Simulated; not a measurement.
# Li2CoP2O7: paramagnetic NMR shifts

Aim: the shifts that the unpaired electrons of Co give to the NMR lines of 7Li, 31P and 17O in Li2CoP2O7 at 298 K.

Method: DFT, PBEsol+U, plane-wave PAW, default files (PAW set soft_2), collinear spin, scalar-relativistic.

### 1. Starting point

Symmetry: C2/c, No. 15, monoclinic system. The conventional cell has a = 14.501 Å, b = 5.604 Å, c = 7.904 Å, α = 90.00°, β = 117.66°, γ = 90.00°. Nearest to Co lie 4 O at 1.95 to 2.01 Å. Nearest to P lie 4 O at 1.51 to 1.63 Å. Nearest to O lie 2 P at 1.63 Å. Nearest to O lie 1 P at 1.55 Å and 1 Co at 2.01 Å and 1 Li at 2.10 Å. O has 1 P at 1.51 Å and 2 Li at 1.98 Å nearest. Nearest to O lie 1 P at 1.54 Å and 1 Co at 1.95 Å and 1 Li at 2.03 Å. Farther neighbours and most contacts between anions are not listed.

The cell is a computed entry of the Materials Project; it need not be the form that is stable at ambient conditions. The atoms were relaxed beforehand at this level of theory at fixed cell, with all moments parallel.

### 2. All moments parallel

The hyperfine field is read from the state with all Co moments parallel, which stands for the saturated paramagnet. A Hubbard U holds the open shell closer to the ion than the plain functional does, which changes how much spin reaches the ligands.

input.yaml

```yaml
crystal:
  lattice:
    - [7.250621, -2.802047, 0.0]
    - [7.250621, 2.802047, 0.0]
    - [-3.669063, 0.0, 7.001302]
  atoms:
    - { symbol: Co, position: [0.0, 0.0, 0.0], spin: 3.0 }
    - { symbol: Co, position: [0.0, 0.0, 0.5], spin: 3.0 }
    - { symbol: P, position: [0.7585491966, 0.4631581305, 0.8660374192] }
    - { symbol: P, position: [0.4631581305, 0.7585491966, 0.3660374192] }
    - { symbol: P, position: [0.5368418695, 0.2414508034, 0.6339625808] }
    - { symbol: P, position: [0.2414508034, 0.5368418695, 0.1339625808] }
    - { symbol: O, position: [0.5106084052, 0.4893915948, 0.75] }
    - { symbol: O, position: [0.4893915948, 0.5106084052, 0.25] }
    - { symbol: O, position: [0.954257742, 0.2754325836, 0.7287891656] }
    - { symbol: O, position: [0.6509886892, 0.7357705025, 0.9252419295] }
    - { symbol: O, position: [0.3400326915, 0.8758433664, 0.5389630027] }
    - { symbol: O, position: [0.2754325836, 0.954257742, 0.2287891656] }
    - { symbol: O, position: [0.7357705025, 0.6509886892, 0.4252419295] }
    - { symbol: O, position: [0.8758433664, 0.3400326915, 0.0389630027] }
    - { symbol: O, position: [0.1241566336, 0.6599673085, 0.9610369973] }
    - { symbol: O, position: [0.2642294975, 0.3490113108, 0.5747580705] }
    - { symbol: O, position: [0.7245674164, 0.045742258, 0.7712108344] }
    - { symbol: O, position: [0.6599673085, 0.1241566336, 0.4610369973] }
    - { symbol: O, position: [0.3490113108, 0.2642294975, 0.0747580705] }
    - { symbol: O, position: [0.045742258, 0.7245674164, 0.2712108344] }
    - { symbol: Li, position: [0.3568843813, 0.0559767108, 0.8148490001] }
    - { symbol: Li, position: [0.9440232892, 0.6431156187, 0.6851509999] }
    - { symbol: Li, position: [0.0559767108, 0.3568843813, 0.3148490001] }
    - { symbol: Li, position: [0.6431156187, 0.9440232892, 0.1851509999] }
magnetization:
  spin_polarized: true
kpoints:
  mp_grid: { grid: [5, 5, 3] }
scf:
  lower_state_search: "off"
  occupations: { method: fermi_dirac, width: 0.02 }
hamiltonian:
  xc: pbesol
  hubbard: [{ species: Co, l: d, u_eff: 3.3 }]
output:
  efg:
    contact_densities: true
    quadrupole_moments_barn: { Co: 0.42, O: -0.02558, Li: -0.0401 }
  forces: false
  write_density: true
  write_potential: true
  elf: true
  volumetric_format: npy
```

Run with:

```console
$ dft run input.yaml --threads 4 --pin off --max-ram 16384MiB --backend cpu --events-out ev --progress --plain --runs-dir out
```

Numbers of over 12 decimals in the logs are rounded to 6 here.

Output:

```text
[a pick of lines, long numbers rounded; other set-up, energy and force rows are left out]
Functional definition: PBEsol
Crystal: 24 atoms, lattice volume = 284.485 Å³
Basis set: ecut = 420 eV, 5539 PW (Γ)
Symmetry: 4 space group operations
Magnetic group: BNS 15.85 (UNI 92), of the structure as read, at distance tolerance 6.6e-5 Å
k-points: 24 of 75
Functional: x = pbesol(κ = 0.804, μ = 0.123457), c = pbesol(β = 0.046)
SCF iter   1: F=—  HF=-21866.455846 eV  |F-HF|=—  |Δ(HF+E_count)|=         —  Δρ=2.90e-1 (↑8.48e-2 ↓2.90e-1)  dr2=3.72e2  dr2_m=3.23e1  M=0.600 μB ∫|m|=0.696 μB  β_m=0.30  ethr=3.10e-3  ⟨swp⟩=7.2  Hψ=22680  notcnv=0  defer=113
preconditioner: auto → Kerker (q_TF=auto, 2.452 Å⁻¹)  [metal: Δε(μ)=0.003 eV  Ē_g=16.108 eV  σ=0.020 eV  W_gap=0.03  n_scr=76 (ndim 8)  ℏωp=24.7 eV  f_vac=0.001  D(μ)=16.79/eV (n_scr^D=158)]
SCF iter   2: F=—  HF=-21825.863801 eV  |F-HF|=—  |Δ(HF+E_count)|=    4.06e1  Δρ=6.54e-2 (↑6.04e-2 ↓6.54e-2)  dr2=2.42e1  dr2_m=9.72e-1  M=6.000 μB ∫|m|=6.142 μB  β_m=0.30  ethr=3.10e-3  ⟨swp⟩=4.6  Hψ=11393  notcnv=0  defer=938
SCF iter   3: F=—  HF=-21821.483518 eV  |F-HF|=—  |Δ(HF+E_count)|=    4.38e0  Δρ=4.19e-2 (↑3.15e-2 ↓4.19e-2)  dr2=1.02e1  dr2_m=8.23e-1  M=6.000 μB ∫|m|=6.118 μB  β_m=0.30  ethr=3.10e-3  ⟨swp⟩=2.6  Hψ=9634  notcnv=0  defer=993
SCF iter   4: F=—  HF=-21820.350725 eV  |F-HF|=—  |Δ(HF+E_count)|=    1.13e0  Δρ=2.05e-2 (↑1.59e-2 ↓2.05e-2)  dr2=2.47e0  dr2_m=3.09e-1  M=6.000 μB ∫|m|=6.110 μB  β_m=0.30  ethr=3.10e-3  ⟨swp⟩=3.1  Hψ=9847  notcnv=0  defer=1000
SCF iter   5: F=—  HF=-21820.710362 eV  |F-HF|=—  |Δ(HF+E_count)|=   3.60e-1  Δρ=1.64e-2 (↑1.11e-2 ↓1.64e-2)  dr2=1.18e0  dr2_m=1.86e-1  M=6.000 μB ∫|m|=6.130 μB  β_m=0.53  ethr=1.64e-3  ⟨swp⟩=2.6  Hψ=5189  notcnv=0  defer=1000
SCF iter   6: F=—  HF=-21821.417237 eV  |F-HF|=—  |Δ(HF+E_count)|=   7.07e-1  Δρ=8.71e-3 (↑5.12e-3 ↓8.71e-3)  dr2=4.72e-1  dr2_m=4.88e-2  M=6.000 μB ∫|m|=6.111 μB  β_m=0.76  ethr=7.86e-4  ⟨swp⟩=3.0  Hψ=7104  notcnv=0  defer=1027
SCF iter   7: F=—  HF=-21821.684782 eV  |F-HF|=—  |Δ(HF+E_count)|=   2.68e-1  Δρ=5.16e-3 (↑3.46e-3 ↓5.16e-3)  dr2=2.02e-1  dr2_m=7.34e-3  M=6.000 μB ∫|m|=6.095 μB  β_m=0.78  ethr=3.14e-4  ⟨swp⟩=3.9  Hψ=7957  notcnv=0  defer=1027
SCF iter   8: F=—  HF=-21821.694250 eV  |F-HF|=—  |Δ(HF+E_count)|=   9.47e-3  Δρ=3.42e-3 (↑1.71e-3 ↓3.42e-3)  dr2=6.00e-2  dr2_m=6.04e-3  M=6.000 μB ∫|m|=6.085 μB  β_m=0.89  ethr=1.35e-4  ⟨swp⟩=3.5  Hψ=8779  notcnv=0  defer=1019
preconditioner: auto → Resta (q_TF=auto, 2.452 Å⁻¹)  ε∞=3.7  [insulator: Δε(μ)=2.295 eV  Ē_g=15.149 eV  σ=0.020 eV  W_gap=1.00  n_scr=76 (ndim 8)  ℏωp=24.7 eV  f_vac=0.114  D(μ)=0.00/eV (n_scr^D=0)  ε∞_Penn≈3.7]
SCF iter   9: F=—  HF=-21821.761023 eV  |F-HF|=—  |Δ(HF+E_count)|=   6.68e-2  Δρ=2.48e-3 (↑9.39e-4 ↓2.48e-3)  dr2=1.34e-2  dr2_m=3.55e-3  M=6.000 μB ∫|m|=6.081 μB  β_m=0.95  ethr=4.00e-5  ⟨swp⟩=3.1  Hψ=8961  notcnv=0  defer=1018
SCF iter  10: F=—  HF=-21821.802573 eV  |F-HF|=—  |Δ(HF+E_count)|=   4.16e-2  Δρ=2.11e-3 (↑1.17e-3 ↓2.11e-3)  dr2=1.18e-2  dr2_m=2.11e-3  M=6.000 μB ∫|m|=6.081 μB  β_m=0.97  ethr=8.92e-6  ⟨swp⟩=3.1  Hψ=8454  notcnv=0  defer=1018
[...]
SCF iter  39: F=—  HF=-21821.852783 eV  |F-HF|=—  |Δ(HF+E_count)|=   3.93e-4  Δρ=3.56e-4 (↑3.01e-5 ↓3.56e-4)  dr2=7.34e-5  dr2_m=8.14e-5  M=6.000 μB ∫|m|=6.067 μB  β_m=0.24  ethr=8.48e-9  ⟨swp⟩=3.5  Hψ=10723  notcnv=0  defer=1018  recentre
SCF iter  40: F=—  HF=-21821.853415 eV  |F-HF|=—  |Δ(HF+E_count)|=   6.32e-4  Δρ=1.76e-4 (↑1.42e-5 ↓1.76e-4)  dr2=1.85e-5  dr2_m=1.97e-5  M=6.000 μB ∫|m|=6.066 μB  β_m=0.38  ethr=8.48e-9  ⟨swp⟩=3.2  Hψ=10311  notcnv=0  defer=1018
SCF iter  41: F=—  HF=-21821.854113 eV  |F-HF|=—  |Δ(HF+E_count)|=   6.98e-4  Δρ=1.15e-4 (↑2.20e-5 ↓1.15e-4)  dr2=9.60e-6  dr2_m=8.33e-6  M=6.000 μB ∫|m|=6.066 μB  β_m=1.00  ethr=8.48e-9  ⟨swp⟩=3.5  Hψ=11593  notcnv=0  defer=1018
SCF iter  42: F=—  HF=-21821.855167 eV  |F-HF|=—  |Δ(HF+E_count)|=   1.05e-3  Δρ=1.23e-4 (↑3.40e-5 ↓1.23e-4)  dr2=1.75e-5  dr2_m=8.70e-6  M=6.000 μB ∫|m|=6.066 μB  β_m=0.29  ethr=6.40e-9  ⟨swp⟩=3.8  Hψ=12005  notcnv=0  defer=1018
SCF iter  43: F=—  HF=-21821.856348 eV  |F-HF|=—  |Δ(HF+E_count)|=   1.18e-3  Δρ=1.91e-4 (↑1.27e-5 ↓1.91e-4)  dr2=1.81e-5  dr2_m=2.37e-5  M=6.000 μB ∫|m|=6.066 μB  ethr=6.40e-9  ⟨swp⟩=13.9  Hψ=35444  notcnv=0
SCF iter  44: F=—  HF=-21821.857989 eV  |F-HF|=—  |Δ(HF+E_count)|=   1.64e-3  Δρ=7.56e-5 (↑7.56e-5 ↓5.87e-5)  dr2=1.11e-5  dr2_m=7.28e-6  M=6.000 μB ∫|m|=6.067 μB  ethr=6.40e-9  ⟨swp⟩=6.8  Hψ=32910  notcnv=0
SCF iter  45: F=—  HF=-21821.858511 eV  |F-HF|=—  |Δ(HF+E_count)|=   5.21e-4  Δρ=2.51e-5 (↑2.51e-5 ↓2.10e-5)  dr2=2.60e-6  dr2_m=5.14e-7  M=6.000 μB ∫|m|=6.067 μB  ethr=6.40e-9  ⟨swp⟩=6.6  Hψ=22198  notcnv=0
SCF iter  46: F=—  HF=-21821.858518 eV  |F-HF|=—  |Δ(HF+E_count)|=   6.85e-6  Δρ=4.29e-6 (↑4.29e-6 ↓3.78e-6)  dr2=1.28e-7  dr2_m=3.21e-9  M=6.000 μB ∫|m|=6.067 μB  ethr=1.73e-9  ⟨swp⟩=4.2  Hψ=18600  notcnv=0
SCF iter  47: F=-21821.858518 eV  HF=-21821.858518 eV  |F-HF|=1.68e-9  |Δ(HF+E_count)|=   2.35e-7  Δρ=9.43e-7 (↑9.43e-7 ↓9.00e-7)  dr2=3.47e-9  dr2_m=8.16e-10  M=6.000 μB ∫|m|=6.067 μB  ethr=6.67e-11  ⟨swp⟩=2.5  Hψ=15782  notcnv=0
[...]
atom   6  P  V_zz =    +5.178367   η = 0.5908   by run symmetry: allowed
            electrostatic potential = -1488.008121 V   contact ρ = 15950.213380 e/Å³   contact ρ_s (e/Å³): all electrons +0.058798, valence +0.058977
  atom   7  O  V_zz =   +11.920208   η = 0.6769   by run symmetry: allowed   C_q = -7.3729 MHz
            electrostatic potential = -618.059507 V   contact ρ = 2142.369363 e/Å³   contact ρ_s (e/Å³): all electrons +0.001772, valence +0.004142
  atom   8  O  V_zz =   +11.920208   η = 0.6769   by run symmetry: allowed   C_q = -7.3729 MHz
            electrostatic potential = -618.059507 V   contact ρ = 2142.369363 e/Å³   contact ρ_s (e/Å³): all electrons +0.001772, valence +0.004142
  atom   9  O  V_zz =    +8.872440   η = 0.3162   by run symmetry: allowed   C_q = -5.4878 MHz
            electrostatic potential = -618.999027 V   contact ρ = 2142.664637 e/Å³   contact ρ_s (e/Å³): all electrons +0.579372, valence +0.649967
  atom  10  O  V_zz =    +8.356068   η = 0.0679   by run symmetry: allowed   C_q = -5.1684 MHz
            electrostatic potential = -619.565976 V   contact ρ = 2142.649197 e/Å³   contact ρ_s (e/Å³): all electrons +0.040677, valence +0.056647
  atom  11  O  V_zz =    +8.518761   η = 0.5166   by run symmetry: allowed   C_q = -5.2690 MHz
            electrostatic potential = -619.062466 V   contact ρ = 2142.450752 e/Å³   contact ρ_s (e/Å³): all electrons +0.387137, valence +0.467474
  atom  12  O  V_zz =    +8.872440   η = 0.3162   by run symmetry: allowed   C_q = -5.4878 MHz
            electrostatic potential = -618.999027 V   contact ρ = 2142.664637 e/Å³   contact ρ_s (e/Å³): all electrons +0.579372, valence +0.649967
  atom  13  O  V_zz =    +8.356068   η = 0.0679   by run symmetry: allowed   C_q = -5.1684 MHz
            electrostatic potential = -619.565976 V   contact ρ = 2142.649197 e/Å³   contact ρ_s (e/Å³): all electrons +0.040677, valence +0.056647
  atom  14  O  V_zz =    +8.518761   η = 0.5166   by run symmetry: allowed   C_q = -5.2690 MHz
            electrostatic potential = -619.062466 V   contact ρ = 2142.450752 e/Å³   contact ρ_s (e/Å³): all electrons +0.387137, valence +0.467474
  atom  15  O  V_zz =    +8.518761   η = 0.5166   by run symmetry: allowed   C_q = -5.2690 MHz
            electrostatic potential = -619.062466 V   contact ρ = 2142.450752 e/Å³   contact ρ_s (e/Å³): all electrons +0.387137, valence +0.467474
  atom  16  O  V_zz =    +8.356068   η = 0.0679   by run symmetry: allowed   C_q = -5.1684 MHz
            electrostatic potential = -619.565976 V   contact ρ = 2142.649197 e/Å³   contact ρ_s (e/Å³): all electrons +0.040677, valence +0.056647
  atom  17  O  V_zz =    +8.872440   η = 0.3162   by run symmetry: allowed   C_q = -5.4878 MHz
            electrostatic potential = -618.999027 V   contact ρ = 2142.664637 e/Å³   contact ρ_s (e/Å³): all electrons +0.579372, valence +0.649967
  atom  18  O  V_zz =    +8.518761   η = 0.5166   by run symmetry: allowed   C_q = -5.2690 MHz
            electrostatic potential = -619.062466 V   contact ρ = 2142.450752 e/Å³   contact ρ_s (e/Å³): all electrons +0.387137, valence +0.467474
  atom  19  O  V_zz =    +8.356068   η = 0.0679   by run symmetry: allowed   C_q = -5.1684 MHz
            electrostatic potential = -619.565976 V   contact ρ = 2142.649197 e/Å³   contact ρ_s (e/Å³): all electrons +0.040677, valence +0.056647
  atom  20  O  V_zz =    +8.872440   η = 0.3162   by run symmetry: allowed   C_q = -5.4878 MHz
            electrostatic potential = -618.999027 V   contact ρ = 2142.664637 e/Å³   contact ρ_s (e/Å³): all electrons +0.579372, valence +0.649967
  atom  21  Li V_zz =    +0.239301   η = 0.3686   by run symmetry: allowed   C_q = -0.2320 MHz
            electrostatic potential = -167.522948 V   contact ρ = 92.920678 e/Å³   contact ρ_s (e/Å³): all electrons +0.001159, valence +0.001136
  atom  22  Li V_zz =    +0.239301   η = 0.3686   by run symmetry: allowed   C_q = -0.2320 MHz
            electrostatic potential = -167.522948 V   contact ρ = 92.920678 e/Å³   contact ρ_s (e/Å³): all electrons +0.001159, valence +0.001136
  atom  23  Li V_zz =    +0.239301   η = 0.3686   by run symmetry: allowed   C_q = -0.2320 MHz
            electrostatic potential = -167.522948 V   contact ρ = 92.920678 e/Å³   contact ρ_s (e/Å³): all electrons +0.001159, valence +0.001136
  atom  24  Li V_zz =    +0.239301   η = 0.3686   by run symmetry: allowed   C_q = -0.2320 MHz
            electrostatic potential = -167.522948 V   contact ρ = 92.920678 e/Å³   contact ρ_s (e/Å³): all electrons +0.001159, valence +0.001136
--- Band table (eV; the first three rows and the last of 48) ---
  k-point 0 ↑: bands = ["-91.8265", "-91.8265", "-55.5992", "-55.5992", "-55.2995", "-55.2995", "-54.7984", "-54.7980", "-38.5209", "-38.5191", "-38.5105", "-38.5088", "-17.5137", "-17.3582", "-16.1271", "-16.1039", "-14.9355", "-14.7578", "-14.4611", "-14.2135", "-14.1510", "-14.1026", "-14.0572", "-14.0201", "-14.0013", "-13.9743", "-5.7420", "-5.6927", "-4.4365", "-3.1060", "-2.9470", "-2.8851", "-2.8417", "-2.369 [...]
  k-point 1 ↑: bands = ["-91.8266", "-91.8265", "-55.5992", "-55.5992", "-55.2995", "-55.2995", "-54.7983", "-54.7981", "-38.5205", "-38.5196", "-38.5101", "-38.5092", "-17.4778", "-17.4003", "-16.1179", "-16.1065", "-14.9026", "-14.8196", "-14.3713", "-14.2283", "-14.1803", "-14.1192", "-14.0428", "-14.0235", "-14.0026", "-13.9878", "-5.7227", "-5.6977", "-4.2148", "-3.6245", "-3.0470", "-2.9202", "-2.3538", "-2.268 [...]
  k-point 2 ↑: bands = ["-91.8266", "-91.8265", "-55.5992", "-55.5992", "-55.2995", "-55.2995", "-54.7984", "-54.7980", "-38.5208", "-38.5193", "-38.5103", "-38.5090", "-17.4971", "-17.3724", "-16.1244", "-16.1058", "-14.9324", "-14.7713", "-14.4517", "-14.2059", "-14.1599", "-14.0998", "-14.0646", "-14.0444", "-14.0209", "-13.9321", "-5.7873", "-5.6579", "-4.3401", "-3.1089", "-3.0740", "-2.9565", "-2.8054", "-2.393 [...]
  k-point 23 ↓: bands = ["-88.6456", "-88.6455", "-52.2494", "-52.2494", "-52.0953", "-52.0953", "-52.0094", "-52.0092", "-38.5202", "-38.5195", "-38.5098", "-38.5091", "-17.4202", "-17.3934", "-16.1042", "-15.9960", "-14.8328", "-14.7943", "-14.2916", "-14.1527", "-14.0798", "-14.0611", "-14.0011", "-13.9630", "-13.9208", "-13.8997", "-5.7414", "-5.6410", "-3.9877", "-3.5017", "-2.7625", "-2.5151", "-2.1808", "-2.01 [...]
Occupation matrices written to <dir>
[key lines of the parts left out:]
SCF converged after 48 iterations
Magnetization: 6.0000 μB (78.0000 up, 72.0000 down)
Free energy (F): -21821.858518 eV
Fermi energy:    5.322130 eV
```

Run time: 5.9 min. Hardware: 4 threads of Arm Neoverse V1, shared host; peak memory 3.9 GiB; 23 min of CPU time.

The cell holds 6.00 μB on 2 Co, so S = 1.50. The contact field is B = (2μ₀/3) μB ρ_s, 7.769 T for 1 e/Å³, and A_iso = γB/(2πS) sums over all ions. The valence part leaves out the polarisation of the shells that the files keep in the core (H has none; for Li and Na most or all inner electrons count as valence):

```tsv
site	atom	atoms in cell	links to Co	field (T)	valence part (T)	A_iso (MHz)
Li	21	4	1 Co through links of 93 to 98° (2)	0.00900	0.00882	0.0993
P	3	4	2 Co through links of 120° (1) and 131° (1)	0.457	0.458	5.25
O(1)	7	2	no Co within 3.2 Å	0.0138	0.0322	-0.0530
O(2)	9	4	bonded to 1 Co at 2.01 Å	4.50	5.05	-17.3
O(3)	10	4	no Co within 3.2 Å	0.316	0.440	-1.22
O(4)	11	4	bonded to 1 Co at 1.95 Å	3.01	3.63	-11.6
```

Spin density in the ac plane of the conventional cell at fractional y = 0.148, with atoms of P and O and Li within 0.2 Å of it.

Ten even steps from '0' (-0.01 e/Å³) to '9' (0.19 e/Å³), each cell a mean:
```
92000000000000001000000000000000000000139
20000000000000000000000000000000000000134
00000000000000000000000000000000000000000
00000000000000000000000000000000000023100
00001210000000000000000000000000000145100
00024200000000000000000000000000000231000
00036200000000000000000000000000000110000
00011000000000000000000000000000000000000
12100000000000000000000000000000000000000
75200000000000000000000000000000000000002
93100000000000000000000000000000000011018
10000000000000000000000000000000000121037
00000000000000000000000000000000000110023
00000000000000000000000000000000000000011
00000000000000000000000000000000000000000
00000000000000000000000000000000000000000
00000000000000000000000000000000000000000
00000000000000000000000000000000000000000
01100000000000000000000000000000000000000
12100000000000000000000000000000000000000
24101100000000000000000000000000000000000
96012100000000000000000000000000000000002
```
Columns run along a (14.5 Å), rows up along c (7.9 Å), edges of the conventional cell, whose origin can differ from the input's. Atoms in or near the plane, at fractional coordinates: P at (0.61, 0.37), P at (0.39, 0.13), O at (0.11, 0.73), O at (0.89, 0.77), Li at (0.21, 0.31), Li at (0.79, 0.19).

[end of part 1 of 2]

[Logs are printed without paths, hosts, clocks, repeated set-up lines and the standing remarks that a program may print on its own settings, such as how far it seeks lower states.]

[Hosts, paths, dates, database ids (printed as entryN), source tags and the programs' standing remarks are cut or masked in the printed files.]
